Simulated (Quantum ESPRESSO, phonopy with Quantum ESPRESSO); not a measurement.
# KI (Fm-3m): phonons against volume

Which modes of KI drive its thermal expansion?

Measurements to reproduce:
- volume expansion coefficient 113.7 1e-6/K near room temperature (given in “Descriptors for thermal expansion in solids”, 2017, arXiv:1701.03966)

Calculated with Quantum ESPRESSO 7.5; DFT PBE, scalar-relativistic, plane waves, GBRV ultrasoft pseudopotentials.

This is a report of a sequence of runs, with most program output left out.

**1. The starting structure**

It takes space group Fm-3m (No. 225, cubic). The conventional cell has a = 7.066 Å, b = 7.066 Å, c = 7.066 Å, α = 90.00°, β = 90.00°, γ = 90.00°. K has 6 I at 3.53 Å nearest. Nearest to I lie 6 K at 3.53 Å. Farther neighbours and most contacts between anions are not listed.

**2. A first coarse run**

Before spending time, one coarse run tells the gap and the pressure of the starting cell.

probe.in

```
&control
   calculation = 'scf'
   prefix = 'x'
   outdir = './tmp'
   pseudo_dir = './pseudo'
   tprnfor = .true.
   tstress = .true.
   verbosity = 'high'
/
&system
   ibrav = 0
   nat = 2
   ntyp = 2
   ecutwfc = 40.0
   ecutrho = 240.0
   occupations = 'smearing'
   smearing = 'gaussian'
   degauss = 0.01
/
&electrons
   conv_thr = 1.0d-07
   mixing_beta = 0.7
   electron_maxstep = 100
/
ATOMIC_SPECIES
 K      39.0983  K.upf
 I     126.9045  I.upf
CELL_PARAMETERS angstrom
     0.000000000    3.532775000    3.532775000
     3.532775000    0.000000000    3.532775000
     3.532775000    3.532775000    0.000000000
ATOMIC_POSITIONS crystal
 K      0.000000000   0.000000000   0.000000000
 I      0.500000000   0.500000000   0.500000000
K_POINTS automatic
 4 4 4 0 0 0
```

Command:

```console
OMP_NUM_THREADS=1 mpirun -n 8 pw.x -nk 8 -in probe.in > probe.out
```

Run time: 4.4 s. Hardware: 8 MPI ranks of Intel Xeon Platinum 8488C (Sapphire Rapids), shared host; 33 s of CPU time.

A gap read on the k-mesh alone can miss the band edges.

Numbers from this step:

| Item | Value |
| --- | --- |
| volume per atom | 44.09 Å³ |
| pressure | 0.123 GPa |
| gap on the k-mesh | 3.963 eV |

The start is under 0.12 GPa at this level and looks like an insulator or semiconductor on this mesh.

**3. Finding the static equilibrium**

Phonons are second derivatives about a minimum, so cell and atoms are relaxed first, inside the symmetry of the start.

relax.in

```
&control
   calculation = 'vc-relax'
   prefix = 'x'
   outdir = './tmp'
   pseudo_dir = './pseudo'
   tprnfor = .true.
   tstress = .true.
   forc_conv_thr = 2.0d-05
   etot_conv_thr = 1.0d-07
   nstep = 40
/
&system
   ibrav = 0
   nat = 2
   ntyp = 2
   ecutwfc = 40.0
   ecutrho = 240.0
   occupations = 'fixed'
   nbnd = 10
/
&electrons
   conv_thr = 1.0d-11
   mixing_beta = 0.7
   electron_maxstep = 100
/
&ions
/
&cell
   press_conv_thr = 0.1
/
ATOMIC_SPECIES
 K      39.0983  K.upf
 I     126.9045  I.upf
CELL_PARAMETERS angstrom
     0.000000000    3.532775000    3.532775000
     3.532775000    0.000000000    3.532775000
     3.532775000    3.532775000    0.000000000
ATOMIC_POSITIONS crystal
 K      0.000000000   0.000000000   0.000000000
 I      0.500000000   0.500000000   0.500000000
K_POINTS automatic
 6 6 6 0 0 0
```

Command:

```console
OMP_NUM_THREADS=1 mpirun -n 8 pw.x -nk 8 -in relax.in > relax.out
```

It took 29 s on 8 MPI ranks; 3.8 min of CPU time.

Relaxation path:

```csv
step,energy less that of the first step (eV),largest force (eV/Å),volume (Å³)
1,0.0000,0.0000,88.18
2,0.0000,0.0000,88.24
3,-0.0001,0.0000,88.30
4,-0.0001,0.0000,88.39
5,-0.0002,0.0000,88.53
6,-0.0003,0.0000,88.74
7,-0.0003,0.0000,88.91
8,-0.0003,0.0000,88.91
9,-0.0023,0.0000,88.91
```

| conventional cell, symmetrised | before | after | change |
| --- | --- | --- | --- |
| a (Å) | 7.066 | 7.085 | +0.3 % |
| b (Å) | 7.066 | 7.085 | +0.3 % |
| c (Å) | 7.066 | 7.085 | +0.3 % |
| volume (Å³/atom) | 44.09 | 44.45 | +0.8 % |

Final coordinates:

```cif
data_structure
_symmetry_space_group_name_H-M 'P 1'
_symmetry_Int_Tables_number 1
_cell_length_a 5.0098
_cell_length_b 5.0098
_cell_length_c 5.0098
_cell_angle_alpha 60.000
_cell_angle_beta 60.000
_cell_angle_gamma 60.000
_cell_volume 88.91
loop_
_atom_site_label
_atom_site_type_symbol
_atom_site_fract_x
_atom_site_fract_y
_atom_site_fract_z
_atom_site_occupancy
K1 K 0.00000 0.00000 0.00000 1
I2 I 0.50000 0.50000 0.50000 1
```

This step gave:

```
volume per atom   : 44.45 Å³
pressure          : 0.019 GPa
gap on the k-mesh : 3.944 eV
```

After the last step pw.x solved the final cell once more on a basis chosen for it, which moves the energy without moving the atoms.

**4. Self-consistent run**

A tight ground state at this cell gives the energy of this member; its pressure is the stress at this cutoff, which can carry an offset from the finite basis.

scf.in

```
&control
   calculation = 'scf'
   prefix = 'x'
   outdir = './tmp'
   pseudo_dir = './pseudo'
   tprnfor = .true.
   tstress = .true.
/
&system
   ibrav = 0
   nat = 2
   ntyp = 2
   ecutwfc = 40.0
   ecutrho = 240.0
   occupations = 'fixed'
   nbnd = 10
/
&electrons
   conv_thr = 1.0d-12
   mixing_beta = 0.7
   electron_maxstep = 100
/
ATOMIC_SPECIES
 K      39.0983  K.upf
 I     126.9045  I.upf
CELL_PARAMETERS angstrom
     0.000000000    3.542442297    3.542442297
     3.542442297    0.000000000    3.542442297
     3.542442297    3.542442297    0.000000000
ATOMIC_POSITIONS crystal
 K      0.000000000   0.000000000   0.000000000
 I      0.500000000   0.500000000   0.500000000
K_POINTS automatic
 6 6 6 0 0 0
```

Command:

```console
OMP_NUM_THREADS=1 mpirun -n 8 pw.x -nk 8 -in scf.in > scf.out
```

It took 7.8 s on 8 MPI ranks.

On a basis chosen for the relaxed cell the pressure is 0.019 GPa, small enough for phonons.

**5. Born charges and dielectric tensor**

In a polar crystal the Born charges and ε∞ give the long-range dipole term that a finite supercell misses. They are those of this k-mesh and were not tested on a denser one; where the gap is small they converge slowly, and the LO modes with them.

ph.in

```
phonons
&inputph
   prefix = 'x'
   outdir = './tmp'
   fildyn = 'x.dyn'
   tr2_ph = 1.0d-18
   epsil = .true.
/
0.000000000 0.000000000 0.000000000
```

scf.in is that of step 4.

Command:

```console
OMP_NUM_THREADS=1 mpirun -n 8 ph.x -nk 8 -in ph.in > ph.out
```

Elapsed: 82 s, on 8 MPI ranks; 11 min of CPU time.

This step gave:

* Γ frequencies: 0.9, 0.9, 0.9, 97.35, 97.35, 97.35 cm⁻¹ (negative: imaginary)
* Γ symmetry: T_1u G_15 G_4- I, T_1u G_15 G_4- I, T_1u G_15 G_4- I, T_1u G_15 G_4- I, T_1u G_15 G_4- I, T_1u G_15 G_4- I

ε∞:

```
2.87 0.00 0.00
0.00 2.87 0.00
0.00 0.00 2.87
```

Born charge (rows field, columns displacement), before the sum rule (e), principal values of the symmetric part by kind of site:

```csv
atom,atoms with these values,low,middle,high,mean
K1,1,1.13,1.13,1.13,1.13
I2,1,-1.15,-1.15,-1.15,-1.15
```

In full for K1:

```
1.13 0.00 0.00
0.00 1.13 0.00
0.00 0.00 1.13
```

The Born charges sum to zero within 0.017 e; the rest is removed before use. Acoustic frequencies in this log differ from zero by the error of the sum rule, which ph.x does not impose.

**6. A displaced supercell**

One atom (for the harmonic constants) or a pair of atoms (for the cubic ones) is moved by a few hundredths of an ångström; the forces on all atoms give a column of force constants. The threshold is tight because the forces are small.

System of this step: KI. It takes space group Imm2 (No. 44, orthorhombic). Conventional cell: a = 10.020 Å, b = 14.170 Å, c = 10.020 Å, α = 90.00°, β = 90.00°, γ = 90.00°. Nearest to K lie 6 I at 3.53 to 3.56 Å. Nearest to K lie 6 I at 3.54 Å. K has 6 I at 3.54 Å nearest. Nearest to I lie 6 K at 3.54 Å. Farther neighbours and most contacts between anions are not listed.

disp-00001.in

```
&control
   calculation = 'scf'
   prefix = 'x'
   outdir = './tmp'
   pseudo_dir = './pseudo'
   tprnfor = .true.
   disk_io = 'none'
/
&system
   ibrav = 0
   nat = 16
   ntyp = 2
   ecutwfc = 40.0
   ecutrho = 240.0
   occupations = 'fixed'
   nbnd = 66
/
&electrons
   conv_thr = 1.0d-11
   mixing_beta = 0.7
   electron_maxstep = 100
/
ATOMIC_SPECIES
 K      39.0983  K.upf
 I     126.9045  I.upf
CELL_PARAMETERS angstrom
     0.000000000    7.084884594    7.084884594
     7.084884594    0.000000000    7.084884594
     7.084884594    7.084884594    0.000000000
ATOMIC_POSITIONS crystal
 K      0.001996100   0.000000000   0.000000000
 K      0.500000000   0.000000000   0.000000000
 K      0.000000000   0.500000000   0.000000000
 K      0.500000000   0.500000000   0.000000000
 K      0.000000000   0.000000000   0.500000000
 K      0.500000000   0.000000000   0.500000000
 K      0.000000000   0.500000000   0.500000000
 K      0.500000000   0.500000000   0.500000000
 I      0.250000000   0.250000000   0.250000000
 I      0.750000000   0.250000000   0.250000000
 I      0.250000000   0.750000000   0.250000000
 I      0.750000000   0.750000000   0.250000000
 I      0.250000000   0.250000000   0.750000000
 I      0.750000000   0.250000000   0.750000000
 I      0.250000000   0.750000000   0.750000000
 I      0.750000000   0.750000000   0.750000000
K_POINTS automatic
 2 2 2 0 0 0
```

Command:

```console
OMP_NUM_THREADS=1 mpirun -n 4 pw.x -nk 4 -in disp-00001.in > disp-00001.out
```

Run time: 4.2 min. Hardware: 4 MPI ranks.

At this level the gap is 3.94 eV on the k-mesh of the self-consistent run, which can miss the band edges.

**7. Forces on a displaced cell**

disp-00002.in, as its differences from disp-00001.in of step 6:

```diff
@@ -30,3 +30,3 @@
 ATOMIC_POSITIONS crystal
- K      0.001996100   0.000000000   0.000000000
+ K      0.000000000   0.000000000   0.000000000
  K      0.500000000   0.000000000   0.000000000
@@ -38,3 +38,3 @@
  K      0.500000000   0.500000000   0.500000000
- I      0.250000000   0.250000000   0.250000000
+ I      0.251996100   0.250000000   0.250000000
  I      0.750000000   0.250000000   0.250000000
```

Command:

```console
OMP_NUM_THREADS=1 mpirun -n 4 pw.x -nk 4 -in disp-00002.in > disp-00002.out
```

The job ended after 4.3 min (4 MPI ranks; 17 min of CPU time).

**8. Phonons, V/V0 1**

This step: DFT PBE, scalar-relativistic, plane waves, GBRV ultrasoft pseudopotentials (phonopy with Quantum ESPRESSO 4.10.0 / 7.5).

Run time: 4.3 min. Hardware: 8 threads.

This step gave:

* point group: m-3m
* highest frequency: 133.6 cm⁻¹
* Debye temperature from the second moment: 149 K
* lowest frequency on the path: 0 cm⁻¹
* zero-point energy: 0.02738 eV/cell
* Γ frequencies: 0, 0, 0, 97.34, 97.34, 97.34 cm⁻¹ (negative: imaginary)

Phonopy, LO-TO term from ph.x's tensors. The phonon branches at the labelled points (cm⁻¹):

```csv
point,branch 1,branch 2,branch 3,branch 4,branch 5,branch 6
Γ,0,0,0,97,97,134
halfway,23,23,59,101,101,114
X,29,29,49,101,101,106
halfway,32,36,48,99,102,106
U,38,45,50,95,105,107
jump to K,38,45,50,95,105,107
halfway,27,45,54,87,103,124
Γ,0,0,0,97,97,134
halfway,34,34,46,93,93,131
L,50,50,66,88,88,127
halfway,46,46,59,91,98,117
W,40,40,54,95,105,105
halfway,33,42,47,98,102,106
X,29,29,49,101,101,106
```

Harmonic. Thermo, by row:

```csv
T (K),F_vib (meV/atom),S (J/mol-atom/K),C_V (J/mol-atom/K)
0,13.69,0,0
50,10.99,13.54,17.16
100,0.09,27.52,22.43
150,-16.75,36.92,23.76
200,-37.75,43.83,24.26
250,-61.93,49.27,24.5
300,-88.66,53.75,24.63
350,-117.5,57.56,24.71
400,-148.2,60.86,24.76
450,-180.5,63.78,24.8
500,-214.3,66.39,24.82
550,-249.3,68.76,24.84
600,-285.5,70.92,24.86
650,-322.8,72.91,24.87
700,-361.1,74.76,24.88
750,-400.2,76.47,24.89
800,-440.3,78.08,24.89
850,-481.1,79.59,24.9
900,-522.8,81.01,24.9
950,-565.1,82.36,24.9
1000,-608.1,83.64,24.91
```

The modes has structure finer than the step of the table below, so its rows give means over 5 cm⁻¹, whole bins alone (the curve runs from -10 to 147 cm⁻¹). Peaks (cm⁻¹: height): I 47.4: 0.107, 59.2: 0.0761, 100.8: 0.0216; K 40.4: 0.0124, 100.8: 0.101.

Phonopy on the run's constants, 13x13x13 mesh, Gaussian sigma 2.0 cm⁻¹. Modes against wavenumber; means over each step; values in 1/cm⁻¹/cell:

```csv
wavenumber (cm⁻¹),I,K
-5,2.5e-5,7.6e-6
0,1.6e-4,5.1e-5
5,3.1e-4,9.1e-5
10,0.00193,5.7e-4
15,0.00451,0.00127
20,0.00945,0.00251
25,0.0207,0.00516
30,0.0439,0.0103
35,0.0573,0.0120
40,0.0711,0.0122
45,0.0907,0.0104
50,0.0868,0.00635
55,0.0565,0.00420
60,0.0678,0.00350
65,0.0186,6.6e-4
70,6.0e-4,1.2e-5
75,6.0e-7,5.0e-7
80,1.8e-5,8.1e-4
85,0.00131,0.0272
90,0.00741,0.0796
95,0.0143,0.0909
100,0.0203,0.0976
105,0.0127,0.0694
110,0.00413,0.0450
115,0.00185,0.0378
120,0.00193,0.0356
125,0.00255,0.0310
130,0.00225,0.0141
135,4.5e-4,0.00187
140,4.5e-6,1.9e-5
```

No LO-TO term. The modes at Γ (shares of kinetic energy by element, %):

| mode | frequency (cm⁻¹) | symmetry | K % | I % |
| --- | --- | --- | --- | --- |
| 1 | 0.0 | T1u | 24 | 76 |
| 2 | 0.0 | T1u | 24 | 76 |
| 3 | 0.0 | T1u | 24 | 76 |
| 4 | 97.3 | T1u | 76 | 24 |
| 5 | 97.3 | T1u | 76 | 24 |
| 6 | 97.3 | T1u | 76 | 24 |

Displacements in mode 5 (97.3 cm⁻¹), the largest set to 1:
```
K1   0.00  0.00  1.00
I2   0.00  0.00 -0.31
```

No mode is imaginary beyond numerical noise along the path.

The time given is that of the 2 pw.x runs on displaced cells behind this step.

The supercell is 8.2 Å across at its narrowest and was not tested against a larger one: only its own wavevectors are exact, and acoustic branches between them, with the entropy at low temperature, can be off.

**9. Self-consistent run, V/V0 1.02**

This step: DFT PBE, scalar-relativistic, plane waves, GBRV ultrasoft pseudopotentials (Quantum ESPRESSO 7.5).

System of this step: KI. It takes space group Fm-3m (No. 225, cubic). Conventional cell: a = 7.132 Å, b = 7.132 Å, c = 7.132 Å, α = 90.00°, β = 90.00°, γ = 90.00°. Nearest to K lie 6 I at 3.57 Å. I has 6 K at 3.57 Å nearest. Farther neighbours and most contacts between anions are not listed.

Changes to scf.in since step 5:

```diff
@@ -26,5 +26,5 @@
 CELL_PARAMETERS angstrom
-     0.000000000    3.542442297    3.542442297
-     3.542442297    0.000000000    3.542442297
-     3.542442297    3.542442297    0.000000000
+     0.000000000    3.565902863    3.565902863
+     3.565902863    0.000000000    3.565902863
+     3.565902863    3.565902863    0.000000000
 ATOMIC_POSITIONS crystal
```

Command:

```console
OMP_NUM_THREADS=1 mpirun -n 8 pw.x -nk 8 -in scf.in > scf.out
```

Run time: 7.1 s. Hardware: 8 MPI ranks.

At this level the gap is 3.90 eV on the k-mesh of the self-consistent run, which can miss the band edges.

**10. Zone-centre response**

ph.in is that of step 5.

scf.in is that of step 9.

Command:

```console
OMP_NUM_THREADS=1 mpirun -n 8 ph.x -nk 8 -in ph.in > ph.out
```

Elapsed: 86 s, on 8 MPI ranks.

ε∞:

```
2.84 0.00 0.00
0.00 2.84 0.00
0.00 0.00 2.84
```

The Born charges sum to zero within 0.017 e; the rest is removed before use. Acoustic frequencies in this log differ from zero by the error of the sum rule, which ph.x does not impose.

**11. A displaced supercell**

System of this step: KI. Symmetry: Imm2, No. 44, orthorhombic system. Conventional cell: a = 10.086 Å, b = 14.264 Å, c = 10.086 Å, α = 90.00°, β = 90.00°, γ = 90.00°. Nearest to K lie 6 I at 3.55 to 3.58 Å. K has 6 I at 3.57 Å nearest. Nearest to K lie 6 I at 3.57 Å. Nearest to I lie 6 K at 3.57 Å. Farther neighbours and most contacts between anions are not listed.

Changes to disp-00001.in since step 6:

```diff
@@ -26,7 +26,7 @@
 CELL_PARAMETERS angstrom
-     0.000000000    7.084884594    7.084884594
-     7.084884594    0.000000000    7.084884594
-     7.084884594    7.084884594    0.000000000
+     0.000000000    7.131805727    7.131805727
+     7.131805727    0.000000000    7.131805727
+     7.131805727    7.131805727    0.000000000
 ATOMIC_POSITIONS crystal
- K      0.001996100   0.000000000   0.000000000
+ K      0.001982967   0.000000000   0.000000000
  K      0.500000000   0.000000000   0.000000000
```

Command:

```console
OMP_NUM_THREADS=1 mpirun -n 4 pw.x -nk 4 -in disp-00001.in > disp-00001.out
```

Run time: 5 min. Hardware: 4 MPI ranks; 20 min of CPU time.

**12. Phonons, V/V0 1.02**

This step: DFT PBE, scalar-relativistic, plane waves, GBRV ultrasoft pseudopotentials (phonopy with Quantum ESPRESSO 4.10.0 / 7.5).

Run time: 5 min. Hardware: 8 threads.

Phonopy, LO-TO term from ph.x's tensors. The phonon branches at the labelled points (cm⁻¹):

```
    point  branch 1  branch 2  branch 3  branch 4  branch 5  branch 6
        Γ         0         0         0        93        93       130
  halfway        24        24        57        97        97       111
        X        30        30        50        96        96       101
  halfway        32        37        49        94        97       102
        U        38        46        50        90       101       102
jump to K        38        46        50        90       101       102
  halfway        28        43        53        82        99       120
        Γ         0         0         0        93        93       130
  halfway        33        33        45        89        89       127
        L        49        49        65        84        84       124
  halfway        45        46        58        87        94       113
        W        42        42        52        91       100       100
  halfway        34        42        48        94        98       102
        X        30        30        50        96        96       101
```

No mode is imaginary beyond numerical noise along the path. The highest zone-centre mode (no LO–TO term) moved by -4.6 % for a volume change of +2.0 %.

The time given is that of the 2 pw.x runs on displaced cells behind this step.

**13. Ground state at this cell, V/V0 0.98**

This step: DFT PBE, scalar-relativistic, plane waves, GBRV ultrasoft pseudopotentials (Quantum ESPRESSO 7.5).

System of this step: KI. It takes space group Fm-3m (No. 225, cubic). Conventional cell: a = 7.037 Å, b = 7.037 Å, c = 7.037 Å, α = 90.00°, β = 90.00°, γ = 90.00°. K has 6 I at 3.52 Å nearest. Nearest to I lie 6 K at 3.52 Å. Farther neighbours and most contacts between anions are not listed.

Changes to scf.in since step 10:

```diff
@@ -26,5 +26,5 @@
 CELL_PARAMETERS angstrom
-     0.000000000    3.565902863    3.565902863
-     3.565902863    0.000000000    3.565902863
-     3.565902863    3.565902863    0.000000000
+     0.000000000    3.518666800    3.518666800
+     3.518666800    0.000000000    3.518666800
+     3.518666800    3.518666800    0.000000000
 ATOMIC_POSITIONS crystal
```

Command:

```console
OMP_NUM_THREADS=1 mpirun -n 8 pw.x -nk 8 -in scf.in > scf.out
```

Elapsed: 9.8 s, on 8 MPI ranks; 77 s of CPU time.

The run ends at a pressure of 0.28 GPa.

**14. Born charges and dielectric tensor**

ph.in is that of step 10.

scf.in is that of step 13.

Command:

```console
OMP_NUM_THREADS=1 mpirun -n 8 ph.x -nk 8 -in ph.in > ph.out
```

The job ended after 94 s (8 MPI ranks; 12 min of CPU time).

ε∞:

```
2.90 0.00 0.00
0.00 2.90 0.00
0.00 0.00 2.90
```

The Born charges sum to zero within 0.017 e; the rest is removed before use. Acoustic frequencies in this log differ from zero by the error of the sum rule, which ph.x does not impose.

**15. Forces on a displaced cell**

System of this step: KI. It takes space group Imm2 (No. 44, orthorhombic). Conventional cell: a = 9.952 Å, b = 14.075 Å, c = 9.952 Å, α = 90.00°, β = 90.00°, γ = 90.00°. Nearest to K lie 6 I at 3.50 to 3.53 Å. Nearest to K lie 6 I at 3.52 Å. K has 6 I at 3.52 Å nearest. Nearest to I lie 6 K at 3.52 Å. Farther neighbours and most contacts between anions are not listed.

Changes to disp-00001.in since step 11:

```diff
@@ -26,7 +26,7 @@
 CELL_PARAMETERS angstrom
-     0.000000000    7.131805727    7.131805727
-     7.131805727    0.000000000    7.131805727
-     7.131805727    7.131805727    0.000000000
+     0.000000000    7.037333600    7.037333600
+     7.037333600    0.000000000    7.037333600
+     7.037333600    7.037333600    0.000000000
 ATOMIC_POSITIONS crystal
- K      0.001982967   0.000000000   0.000000000
+ K      0.002009587   0.000000000   0.000000000
  K      0.500000000   0.000000000   0.000000000
```

Command:

```console
OMP_NUM_THREADS=1 mpirun -n 4 pw.x -nk 4 -in disp-00001.in > disp-00001.out
```

Run time: 4.2 min. Hardware: 4 MPI ranks; 17 min of CPU time.

(Continued in part 2 of 2.)

[Logs are printed without paths, hosts, clocks, repeated set-up lines and the standing remarks that a program may print on its own settings, such as how far it seeks lower states.]

[Hosts, paths, dates, database ids (printed as entryN), source tags and the programs' standing remarks are cut or masked in the printed files.]

[A step with changed settings may run another functional than the one named; its input shows which.]

[Of the runs on displaced cells, only some may be shown.]
